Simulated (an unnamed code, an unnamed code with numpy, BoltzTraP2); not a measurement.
# NiO2: band edges, effective masses and transport, part 4 of 4

How do electrons and holes move in NiO2? Find the band edges, their curvature and the transport coefficients against doping.

unnamed code; DFT LDA, scalar-relativistic, plane waves, PAW.

So far, gap on the ground-state mesh (eV): step 2 (a first look on a coarse mesh) 1.24; step 3 (rough relaxation) 1.33; step 4 (relaxing the structure) 1.28; step 6 (band mesh and path) 1.28.

## Step 10: Boltzmann transport at constant relaxation time

The bands are interpolated by star functions and summed on a fine mesh. With rigid bands and one relaxation time τ, the Seebeck coefficient is free of τ and the conductivities scale with it.

This step: DFT LDA, scalar-relativistic, plane waves, PAW (unnamed code with numpy post-processing).

This step gave:

```yaml
hole_density_of_states_mass_at_300_k: 19.9 m_e, all valleys
electron_density_of_states_mass_at_300_k: 9.87 m_e, all valleys; rough where light
gap_used: 1.258 eV
```

Rigid bands, constant relaxation time; rows that the mesh does not resolve are left out; y agrees with x. Transport, by row, the first 40 of 48 rows:

| T (K) | doping (cm^-3, + holes) | mu - E_VBM (eV) | S x (uV/K) | S z (uV/K) | sigma/tau x (1/(Ω m s)) | sigma/tau z (1/(Ω m s)) | kappa_e/tau x (W/(m K s)) | kappa_e/tau z (W/(m K s)) | S² sigma/tau x (W/(m K² s)) | S² sigma/tau z (W/(m K² s)) | R_H, B along z (cm³/C) | Lorenz number (1e-8 V²/K²) | conductivity mass (m_e) | minority/majority carriers | mean S with tau ~ 1/DOS (uV/K) |
| --- | --- | --- | --- | --- | --- | --- | --- | --- | --- | --- | --- | --- | --- | --- | --- |
| 300 | -1.00e21 | 1.277 | -174.6 | -93.4 | 2.54e19 | 1.90e17 | 1.18e14 | 5.95e11 | 7.76e11 | 1.65e9 | -0.00474 | 1.54 | 1.66 | 7.90e-22 | -158.8 |
| 300 | -3.00e20 | 1.237 | -276.4 | -194.7 | 7.79e18 | 7.69e16 | 3.40e13 | 1.86e11 | 5.95e11 | 2.92e9 | -0.0158 | 1.45 | 1.62 | 1.20e-20 | -257.7 |
| 300 | -1.00e20 | 1.206 | -370.5 | -289.1 | 2.61e18 | 2.81e16 | 1.12e13 | 6.28e10 | 3.59e11 | 2.35e9 | -0.0475 | 1.42 | 1.61 | 1.20e-19 | -350.5 |
| 300 | -3.00e19 | 1.174 | -474 | -392.8 | 7.85e17 | 8.72e15 | 3.34e12 | 1.89e10 | 1.76e11 | 1.35e9 | -0.158 | 1.41 | 1.61 | 1.40e-18 | -453.5 |
| 300 | -1.00e19 | 1.145 | -568.7 | -487.5 | 2.62e17 | 2.93e15 | 1.11e12 | 6.30e9 | 8.47e10 | 6.97e8 | -0.475 | 1.41 | 1.61 | 1.30e-17 | -548 |
| 300 | -3.00e18 | 1.114 | -672.4 | -591.3 | 7.86e16 | 8.83e14 | 3.34e11 | 1.89e9 | 3.55e10 | 3.09e8 | -1.58 | 1.41 | 1.6 | 1.40e-16 | -651.7 |
| 300 | -1.00e18 | 1.086 | -767.1 | -685.9 | 2.62e16 | 2.94e14 | 1.11e11 | 6.30e8 | 1.54e10 | 1.39e8 | -4.75 | 1.41 | 1.6 | 1.30e-15 | -746.3 |
| 300 | -1.00e17 | 1.026 | -965.5 | -884.4 | 2.62e15 | 2.95e13 | 1.11e10 | 63000000 | 2.44e9 | 23000000 | -47.5 | 1.41 | 1.6 | 1.30e-13 | -944.7 |
| 300 | 1.00e17 | 0.2588 | 1021 | 927.7 | 6.07e14 | 2.61e13 | 2.22e9 | 21100000 | 6.33e8 | 22500000 | 29.9 | 1.2 | 6.82 | 1.30e-13 | 1079 |
| 300 | 1.00e18 | 0.1993 | 822.8 | 729.3 | 6.07e15 | 2.61e14 | 2.22e10 | 2.11e8 | 4.11e9 | 1.39e8 | 2.99 | 1.2 | 6.82 | 1.30e-15 | 880.6 |
| 300 | 3.00e18 | 0.1709 | 728.1 | 634.6 | 1.82e16 | 7.83e14 | 6.67e10 | 6.33e8 | 9.66e9 | 3.15e8 | 0.997 | 1.2 | 6.82 | 1.40e-16 | 786 |
| 300 | 1.00e19 | 0.1397 | 624.4 | 530.7 | 6.07e16 | 2.60e15 | 2.23e11 | 2.11e9 | 2.37e10 | 7.34e8 | 0.299 | 1.2 | 6.82 | 1.30e-17 | 682.2 |
| 300 | 3.00e19 | 0.1112 | 529.6 | 435.8 | 1.82e17 | 7.78e15 | 6.69e11 | 6.34e9 | 5.11e10 | 1.48e9 | 0.1 | 1.2 | 6.82 | 1.40e-18 | 587.5 |
| 300 | 1.00e20 | 0.0796 | 425.6 | 331.2 | 6.07e17 | 2.55e16 | 2.24e12 | 2.11e10 | 1.10e11 | 2.80e9 | 0.0303 | 1.21 | 6.82 | 1.30e-19 | 483.5 |
| 300 | 3.00e20 | 0.0499 | 330.2 | 234.1 | 1.82e18 | 7.29e16 | 6.84e12 | 6.35e10 | 1.99e11 | 3.99e9 | 0.0103 | 1.23 | 6.82 | 1.30e-20 | 388.2 |
| 300 | 1.00e21 | 0.014 | 223.7 | 121.4 | 6.11e18 | 2.03e17 | 2.42e13 | 2.13e11 | 3.06e11 | 2.99e9 | 0.0034 | 1.3 | 6.81 | 9.90e-22 | 281.7 |
| 600 | -1.00e21 | 1.234 | -229.5 | -153.1 | 2.19e19 | 1.06e17 | 1.63e14 | 4.78e11 | 1.15e12 | 2.49e9 | -0.00454 | 1.24 | 1.93 | 1.60e-10 | -211.7 |
| 600 | -3.00e20 | 1.164 | -333.1 | -256.5 | 6.72e18 | 3.75e16 | 4.83e13 | 1.48e11 | 7.46e11 | 2.47e9 | -0.0153 | 1.2 | 1.88 | 2.00e-9 | -315 |
| 600 | -1.00e20 | 1.105 | -427.7 | -351.2 | 2.26e18 | 1.31e16 | 1.60e13 | 4.96e10 | 4.13e11 | 1.62e9 | -0.0461 | 1.18 | 1.87 | 1.90e-8 | -409.5 |
| 600 | -3.00e19 | 1.042 | -531.5 | -455 | 6.78e17 | 4.00e15 | 4.80e12 | 1.49e10 | 1.92e11 | 8.27e8 | -0.154 | 1.18 | 1.86 | 2.10e-7 | -513.2 |
| 600 | -1.00e19 | 0.9851 | -626.2 | -549.6 | 2.26e17 | 1.34e15 | 1.60e12 | 4.98e9 | 8.87e10 | 4.05e8 | -0.461 | 1.18 | 1.86 | 1.90e-6 | -607.8 |
| 600 | -3.00e18 | 0.9228 | -729.9 | -653.3 | 6.79e16 | 4.02e14 | 4.82e11 | 1.52e9 | 3.62e10 | 1.72e8 | -1.54 | 1.18 | 1.86 | 2.10e-5 | -711.6 |
| 600 | -1.00e18 | 0.866 | -824.4 | -747.6 | 2.26e16 | 1.34e14 | 1.64e11 | 5.70e8 | 1.54e10 | 75000000 | -4.61 | 1.21 | 1.86 | 1.90e-4 | -806.1 |
| 600 | -1.00e17 | 0.7479 | -1009 | -906.8 | 2.32e15 | 1.39e13 | 5.88e10 | 7.50e8 | 2.36e9 | 11400000 | -44.8 | 4.25 | 1.85 | 0.019 | -986.1 |
| 600 | 1.00e17 | 0.5417 | 905.1 | 905.7 | 6.99e14 | 1.30e13 | 1.46e11 | 7.66e8 | 5.73e8 | 10700000 | 31.7 | 34.6 | 6.1 | 0.019 | 971.3 |
| 600 | 1.00e18 | 0.4236 | 854.4 | 752 | 6.45e15 | 1.25e14 | 6.41e10 | 2.57e8 | 4.71e9 | 70800000 | 4.7 | 1.64 | 6.49 | 1.90e-4 | 886.3 |
| 600 | 3.00e18 | 0.3668 | 761.2 | 657.7 | 1.93e16 | 3.76e14 | 1.52e11 | 5.64e8 | 1.12e10 | 1.62e8 | 1.57 | 1.3 | 6.5 | 2.10e-5 | 792.7 |
| 600 | 1.00e19 | 0.3045 | 657.6 | 554 | 6.44e16 | 1.25e15 | 4.90e11 | 1.80e9 | 2.79e10 | 3.84e8 | 0.472 | 1.26 | 6.5 | 1.90e-6 | 689 |
| 600 | 3.00e19 | 0.2475 | 562.8 | 459.1 | 1.93e17 | 3.74e15 | 1.47e12 | 5.39e9 | 6.12e10 | 7.88e8 | 0.157 | 1.26 | 6.5 | 2.10e-7 | 594.2 |
| 600 | 1.00e20 | 0.1846 | 458.9 | 354.7 | 6.45e17 | 1.23e16 | 4.91e12 | 1.80e10 | 1.36e11 | 1.55e9 | 0.0474 | 1.26 | 6.49 | 1.90e-8 | 490 |
| 600 | 3.00e20 | 0.126 | 363.5 | 258 | 1.94e18 | 3.55e16 | 1.49e13 | 5.45e10 | 2.56e11 | 2.36e9 | 0.016 | 1.28 | 6.48 | 2.00e-9 | 394 |
| 600 | 1.00e21 | 0.057 | 257.4 | 147.2 | 6.51e18 | 1.03e17 | 5.24e13 | 1.87e11 | 4.31e11 | 2.23e9 | 0.00498 | 1.33 | 6.44 | 1.60e-10 | 285.1 |
| 900 | -1.00e21 | 1.173 | -261.6 | -189 | 1.84e19 | 6.82e16 | 1.84e14 | 3.59e11 | 1.26e12 | 2.43e9 | -0.00426 | 1.11 | 2.29 | 1.30e-6 | -243.4 |
| 900 | -3.00e20 | 1.073 | -365.3 | -293 | 5.67e18 | 2.28e16 | 5.51e13 | 1.11e11 | 7.56e11 | 1.96e9 | -0.0145 | 1.08 | 2.23 | 1.50e-5 | -347.1 |
| 900 | -1.00e20 | 0.9864 | -459.9 | -387.6 | 1.90e18 | 7.86e15 | 1.86e13 | 3.95e10 | 4.02e11 | 1.18e9 | -0.0436 | 1.08 | 2.22 | 1.40e-4 | -441.6 |
| 900 | -3.00e19 | 0.8925 | -562.7 | -489.1 | 5.73e17 | 2.39e15 | 6.34e12 | 1.90e10 | 1.81e11 | 5.72e8 | -0.145 | 1.23 | 2.21 | 0.0016 | -543.9 |
| 900 | -1.00e19 | 0.8081 | -648.9 | -564.5 | 1.94e17 | 8.20e14 | 4.33e12 | 2.66e10 | 8.19e10 | 2.61e8 | -0.426 | 2.48 | 2.2 | 0.014 | -626.2 |
| 900 | -3.00e18 | 0.7237 | -680.6 | -515.3 | 6.81e16 | 3.06e14 | 7.72e12 | 6.25e10 | 3.15e10 | 81200000 | -1.15 | 12.6 | - | 0.12 | -626.1 |
| 900 | -1.00e18 | 0.6738 | -576.8 | -272.5 | 3.96e16 | 2.06e14 | 1.25e13 | 9.17e10 | 1.32e10 | 15300000 | -1.7 | 35.1 | - | 0.44 | -457.1 |
| 900 | -1.00e17 | 0.6455 | -421.9 | -43.4 | 3.15e16 | 1.90e14 | 1.56e13 | 9.94e10 | 5.61e9 | 357000 | -1.72 | 55 | - | 0.92 | -252.5 |

Mean of the diagonal. The Seebeck coefficient by p-type doping:

| p-type doping (cm^-3) | 300 K (μV/K) | 600 K (μV/K) | 900 K (μV/K) |
| --- | --- | --- | --- |
| 1.0e17 | 990 | 905 | -245 |
| 1.0e18 | 792 | 820 | -0.7 |
| 3.0e18 | 697 | 727 | 387 |
| 1.0e19 | 593 | 623 | 595 |
| 3.0e19 | 498 | 528 | 546 |
| 1.0e20 | 394 | 424 | 448 |
| 3.0e20 | 298 | 328 | 353 |
| 1.0e21 | 190 | 221 | 247 |

The density of states has structure finer than the step of the table below, so its rows give means over 0.2 eV, whole bins alone (the curve runs from -1.5 to 2.74 eV). Peaks (eV: height): -1.44: 9.36, -1.04: 5.33, -0.90: 5.89, -0.54: 5.37, 1.64: 10.1, 1.74: 8.77, 2.22: 5.80.

The density of states by energy, zero at the valence-band maximum; means over each step:

energy (eV), density of states (states/eV/cell) and a bar:
```
     -1.4        6.5 ##############################
     -1.2        3.4 ################
     -1.0        4.5 #####################
     -0.8        4.3 ####################
     -0.6        4.1 ###################
     -0.4        4.0 ##################
     -0.2        1.5 #######
      0.0        1.4 #######
      0.2        0.0 
      0.4        0.0 
      0.6        0.0 
      0.8        0.0 
      1.0        0.0 
      1.2        0.3 #
      1.4        2.6 ############
      1.6        4.7 ######################
      1.8        4.7 ######################
      2.0        2.4 ###########
      2.2        3.8 #################
      2.4        1.6 #######
      2.6        0.0
```

The hot, lightly doped rows show conduction by both carriers. Its onset is set by the gap, which a semilocal level does not get right.

Settings: bands on 18×18×18 points, 3225 star functions (5 a point), sums on 120×120×120; no shift of the gap.

The thermal density-of-states mass of electrons, 9.9 mₑ, agrees with 8.8 mₑ from the curvature and the valley count.

## Step 11: The same bands in BoltzTraP2

A public code on the same bands checks the own sums.

This step: DFT LDA, scalar-relativistic, plane waves, PAW; rigid bands, constant relaxation time (BoltzTraP2 26.3.1).

The run is started by

```sh
$ btp2 -vv -n 2 interpolate -m 10 -e -0.1 -E 0.1 boltztrap.boltztrap
$ btp2 -vv -n 2 integrate interpolation.bt2 300:801:250
```

Numbers of over 12 decimals in the logs are rounded to 6 here.

Log:

```text
[... loader messages cut ...]
INFO    │ successfully loaded a VASP calculation
INFO    │ Fermi energy: 0.098690
INFO    │ Number of independent second-order linear response tensors: 2
INFO    │ Nvalence (before BANDANA) = 30.0
INFO    │ BANDANA output
INFO    │ 11 -0.032820 0.030447 True
INFO    │ 12 0.0093637 0.049165 True
INFO    │ 13 0.015677 0.059506 True
INFO    │ 14 0.040250 0.075437 True
INFO    │ 15 0.121942 0.166760 True
INFO    │ 16 0.136128 0.166760 True
INFO    │ Nvalence (after BANDANA chops off low and high lying bands) = 8.0
INFO    │ there are 580 irreducible k points in the input
INFO    │ 5800 irreducible k points have been requested
INFO    │ 12 unique rotations
INFO    │ 69600 total k points in the sphere
INFO    │ 6012 irreducible k points have been generated
INFO    │ the interpolation took 1.18 s
INFO    │ about to save the results to <dir>
INFO    │ saving the results took 0.154 s
INFO    │ successfully loaded a BT2 calculation
INFO    │ Fermi energy: 0.098690
INFO    │ sucessfully loaded interpolation.bt2
INFO    │ rebuilding the bands took 1.15 s
INFO    │ computing the DOS took 0.68 s
INFO    │ smoothing the DOS took 0.000363 s
INFO    │ Temperatures: [300. 550. 800.]
INFO    │ Fermi level from DFT: 0.098690
INFO    │ Refined Fermi level: 0.098620
INFO    │ Intrinsic chemical potential for each T: [0.09862011 0.09862011 0.09862011]
INFO    │ Chemical potentials: [-0.00917124 -0.00869639 -0.00822154 -0.00774668 -0.00727183 -0.00679698
INFO    │  ...
INFO    │ computing the FD moments took 0.0411 s
INFO    │ trace output file: interpolation.trace
INFO    │ conductivity/seebeck output file: interpolation.condtens
INFO    │ Hall coefficient output file: interpolation.halltens
INFO    │ JSON output file: interpolation.btj
```

Elapsed: 5.1 s, on 2 threads of AMD EPYC 9R45, shared host; peak memory 1.1 GiB; 6.6 s of CPU time.

Resolved: 1.6 or more steps of the interpolation mesh to the thermal or Fermi wavevector, and some 400 points in the thermal shell; interpolated between the rows of .condtens and .halltens to the stated doping; y agrees with x. Transport, by row:

| T (K) | doping (cm^-3, + holes) | mu - E_VBM (eV) | S x (uV/K) | S z (uV/K) | sigma/tau x (1/(Ω m s)) | sigma/tau z (1/(Ω m s)) | kappa_e/tau x (W/(m K s)) | kappa_e/tau z (W/(m K s)) | R_H xyz, B along z (cm³/C) | resolved by the mesh |
| --- | --- | --- | --- | --- | --- | --- | --- | --- | --- | --- |
| 300 | -1.00e21 | 1.277 | -174.3 | -93.4 | 2.54e19 | 1.89e17 | 1.19e14 | 5.98e11 | -0.00475 | yes |
| 300 | -3.00e20 | 1.237 | -275.5 | -194.3 | 7.78e18 | 7.66e16 | 3.44e13 | 1.89e11 | -0.0159 | yes |
| 300 | -1.00e20 | 1.206 | -369.4 | -288.5 | 2.61e18 | 2.80e16 | 1.14e13 | 6.38e10 | -0.0476 | yes |
| 300 | -3.00e19 | 1.174 | -472.8 | -392.2 | 7.84e17 | 8.70e15 | 3.40e12 | 1.92e10 | -0.159 | yes |
| 300 | -1.00e19 | 1.145 | -567.4 | -486.8 | 2.62e17 | 2.93e15 | 1.13e12 | 6.42e9 | -0.476 | yes |
| 300 | -1.00e18 | 1.085 | -765.7 | -685.2 | 2.62e16 | 2.94e14 | 1.13e11 | 6.42e8 | -4.76 | yes |
| 300 | 1.00e18 | 0.1998 | 822.5 | 728.5 | 6.01e15 | 2.60e14 | 2.23e10 | 2.26e8 | 3 | yes |
| 300 | 1.00e19 | 0.1402 | 624.2 | 530 | 6.01e16 | 2.59e15 | 2.25e11 | 2.26e9 | 0.301 | yes |
| 300 | 3.00e19 | 0.1117 | 529.4 | 435.1 | 1.80e17 | 7.74e15 | 6.76e11 | 6.77e9 | 0.101 | yes |
| 300 | 1.00e20 | 0.0801 | 425.5 | 330.5 | 6.01e17 | 2.54e16 | 2.27e12 | 2.25e10 | 0.0304 | yes |
| 300 | 3.00e20 | 0.0504 | 330.1 | 233.6 | 1.81e18 | 7.24e16 | 6.90e12 | 6.73e10 | 0.0104 | yes |
| 300 | 1.00e21 | 0.0142 | 223.9 | 121.2 | 6.06e18 | 2.01e17 | 2.44e13 | 2.21e11 | 0.00343 | yes |
| 550 | -1.00e21 | 1.242 | -222.7 | -145.4 | 2.25e19 | 1.15e17 | 1.59e14 | 5.02e11 | -0.00458 | yes |
| 550 | -3.00e20 | 1.177 | -326.1 | -248.5 | 6.90e18 | 4.13e16 | 4.70e13 | 1.55e11 | -0.0154 | yes |
| 550 | -1.00e20 | 1.123 | -420.6 | -343.1 | 2.32e18 | 1.45e16 | 1.56e13 | 5.22e10 | -0.0464 | yes |
| 550 | -3.00e19 | 1.065 | -524.4 | -446.9 | 6.96e17 | 4.44e15 | 4.67e12 | 1.57e10 | -0.155 | yes |
| 550 | -1.00e19 | 1.013 | -619 | -541.5 | 2.32e17 | 1.49e15 | 1.55e12 | 5.24e9 | -0.465 | yes |
| 550 | -1.00e18 | 0.9039 | -817.3 | -739.9 | 2.32e16 | 1.49e14 | 1.55e11 | 5.24e8 | -4.65 | yes |
| 550 | 1.00e18 | 0.3859 | 851.6 | 749.2 | 6.36e15 | 1.38e14 | 4.23e10 | 1.82e8 | 4.54 | yes |
| 550 | 1.00e19 | 0.2767 | 653.4 | 550.7 | 6.36e16 | 1.37e15 | 4.32e11 | 1.82e9 | 0.455 | yes |
| 550 | 3.00e19 | 0.2245 | 558.7 | 455.8 | 1.91e17 | 4.10e15 | 1.30e12 | 5.47e9 | 0.152 | yes |
| 550 | 1.00e20 | 0.1668 | 454.7 | 351.4 | 6.37e17 | 1.35e16 | 4.37e12 | 1.83e10 | 0.0457 | yes |
| 550 | 3.00e20 | 0.113 | 359.4 | 254.7 | 1.92e18 | 3.89e16 | 1.33e13 | 5.51e10 | 0.0154 | yes |
| 550 | 1.00e21 | 0.0494 | 253.2 | 143.6 | 6.44e18 | 1.12e17 | 4.66e13 | 1.88e11 | 0.00483 | yes |
| 800 | -1.00e21 | 1.195 | -252 | -178.4 | 1.95e19 | 7.82e16 | 1.79e14 | 3.97e11 | -0.00435 | yes |
| 800 | -3.00e20 | 1.105 | -355.7 | -282.2 | 6.01e18 | 2.66e16 | 5.33e13 | 1.23e11 | -0.0147 | yes |
| 800 | -1.00e20 | 1.028 | -450.3 | -376.9 | 2.02e18 | 9.18e15 | 1.78e13 | 4.14e10 | -0.0444 | yes |
| 800 | -3.00e19 | 0.9438 | -554 | -480.5 | 6.06e17 | 2.79e15 | 5.40e12 | 1.34e10 | -0.148 | yes |
| 800 | -1.00e19 | 0.868 | -647.7 | -572.8 | 2.03e17 | 9.36e14 | 2.05e12 | 7.27e9 | -0.444 | yes |
| 800 | -1.00e18 | 0.7177 | -766.9 | -590 | 2.38e16 | 1.18e14 | 2.58e12 | 2.52e10 | -3.59 | yes |
| 800 | 1.00e18 | 0.5693 | 365.5 | 568.3 | 1.02e16 | 1.15e14 | 5.67e12 | 2.57e10 | 0.166 | yes |
| 800 | 1.00e19 | 0.4191 | 666.7 | 563 | 6.64e16 | 9.02e14 | 1.61e12 | 5.18e9 | 0.517 | yes |
| 800 | 3.00e19 | 0.3432 | 579.8 | 470.7 | 1.98e17 | 2.69e15 | 2.56e12 | 6.88e9 | 0.176 | yes |
| 800 | 1.00e20 | 0.2595 | 476.7 | 366.7 | 6.60e17 | 8.85e15 | 7.71e12 | 1.97e10 | 0.053 | yes |
| 800 | 3.00e20 | 0.1818 | 381.7 | 270.4 | 1.98e18 | 2.57e16 | 2.32e13 | 5.89e10 | 0.0178 | yes |
| 800 | 1.00e21 | 0.0912 | 276.3 | 160.9 | 6.66e18 | 7.57e16 | 8.11e13 | 2.03e11 | 0.00547 | yes |

Where its mesh resolves the carriers it lies within 2 µV/K of the own sums, in the mean over directions.

## Step 12: Another input tried, k-mesh 12×12×12

In this try the input is made faulty on purpose, to show what that does.

An input tried on the way.

This step: DFT LDA, scalar-relativistic, plane waves, PAW (unnamed code).

Input file input.yaml:

```yaml
crystal:
  lattice:
    - [1.3782871809, 0.7957543081, 6.9780393762]
    - [-1.3782871809, 0.7957543081, 6.9780393762]
    - [0.0, -1.5915091166, 6.9780393192]
  atoms:
    - { symbol: Ni, position: [1.0, 0.0, 0.0] }
    - { symbol: O, position: [0.6226691495, 0.6226691495, 0.6226691495] }
    - { symbol: O, position: [0.3773308505, 0.3773308505, 0.3773308505] }
kpoints:
  mp_grid: { grid: [12, 12, 12] }
hamiltonian:
  xc: lda
scf:
  occupations: { method: gaussian, width: 0.02 }
output:
  forces: true
  stress: true
  eigenvalues: true
  eigenstates: { kpoints: [[0, 0, 0]], nscf_kmesh: { grid: [4, 4, 4] } }
```

The run is started by

```sh
$ dft run input.yaml --threads 2 --pin off --max-ram 5120MiB --backend cpu --events-out ev --progress --plain --runs-dir out
```

Log:

```text
Error: inconsistent input (output.eigenstates.nscf_kmesh, output.eigenstates.kpoints): are both given — the table is made on a mesh or at listed k-points; remove one
```

The job ended after 0.06 s (2 threads; peak memory 0.1 GiB).

The input was rejected at the start.

The program's message: “Error: inconsistent input (output.eigenstates.nscf_kmesh, output.eigenstates.kpoints): are both given — the table is made on a mesh or at listed k-points; remove one”

The fault put into the input: a mesh and a list of points at once; the table takes one of them.

## Step 13: Outcome

```json
{"gap": "1.258 eV, indirect", "valence-band maximum": "k = (-0.53, -0.53, -0.41)", "conduction-band minimum": "k = (0.13, 0.4, 0.4)", "electron masses (mₑ)": "0.645, 1.86, 15.9", "electron valleys": "6", "hole valleys": "6", "hole masses along [100], from the top branch down (mₑ)": "", "hole masses along [001], from the top branch down (mₑ)": "17.4", "Seebeck coefficient at 300 K, n-type 1e19 cm⁻³ (x, y, z)": "-569, -569, -488 µV/K", "Seebeck coefficient at 300 K, p-type 1e19 cm⁻³ (x, y, z)": "624, 624, 531 µV/K"}
```

NiO2 has an indirect gap of 1.26 eV at this level, from k = (-0.53, -0.53, -0.41) to k = (0.13, 0.4, 0.4), with conductivity masses of 1.4 mₑ (from the curvature) for electrons and 6.8 mₑ (thermal average) for holes. The conduction valley is strongly anisotropic: its heaviest mass is 25 times its lightest. At 1e20 cm⁻³ and 300 K the power factor over τ is larger for electrons, by a factor of 3.2; equal relaxation times are assumed, which favours heavy bands. At low doping and high temperature, carriers excited across this gap cut the Seebeck coefficient and raise the Lorenz number. BoltzTraP2 and the finer own interpolation differ by 0 µV/K in the median over 12 shared points, 1 at most. Between 1e17 and 1e18 cm⁻³ the Seebeck coefficient of holes falls by 198 µV/K, the (k/e) ln 10 = 198 µV/K a decade of a non-degenerate gas. At 300 K and 1e18 cm⁻³ the holes give a Lorenz number of 1.20e-8 V²/K², against 1.86e-8 for one parabolic band: bands that are flat along one direction or narrow against kT pull it down (1.49e-8 in two dimensions). At 300 K and 1e18 cm⁻³ the electrons give a Lorenz number of 1.41e-8 V²/K², against 1.86e-8 for one parabolic band: bands that are flat along one direction or narrow against kT pull it down (1.49e-8 in two dimensions). Holes this heavy tend to trap themselves as small polarons, for which band transport fails. Semilocal functionals usually give gaps that are too small, and light masses that are too light along with them. The run has no spin, although the cell holds d or f elements that can carry moments. An elastic constant combination is negative: this structure is mechanically unstable. A valley off the symmetry points is so flat that its masses mean little at room temperature. Heavy hole masses rest on level differences of a few meV, which the changing plane-wave count disturbs at this cutoff; they can be off by a quarter.

[Launcher and loader lines and one remark on files are left out of these logs.]

[Logs are printed without paths, hosts, clocks, repeated set-up lines and the standing remarks that a program may print on its own settings, such as how far it seeks lower states.]

[Hosts, paths, dates, database ids (printed as entryN), source tags and the programs' standing remarks are cut or masked in the printed files.]
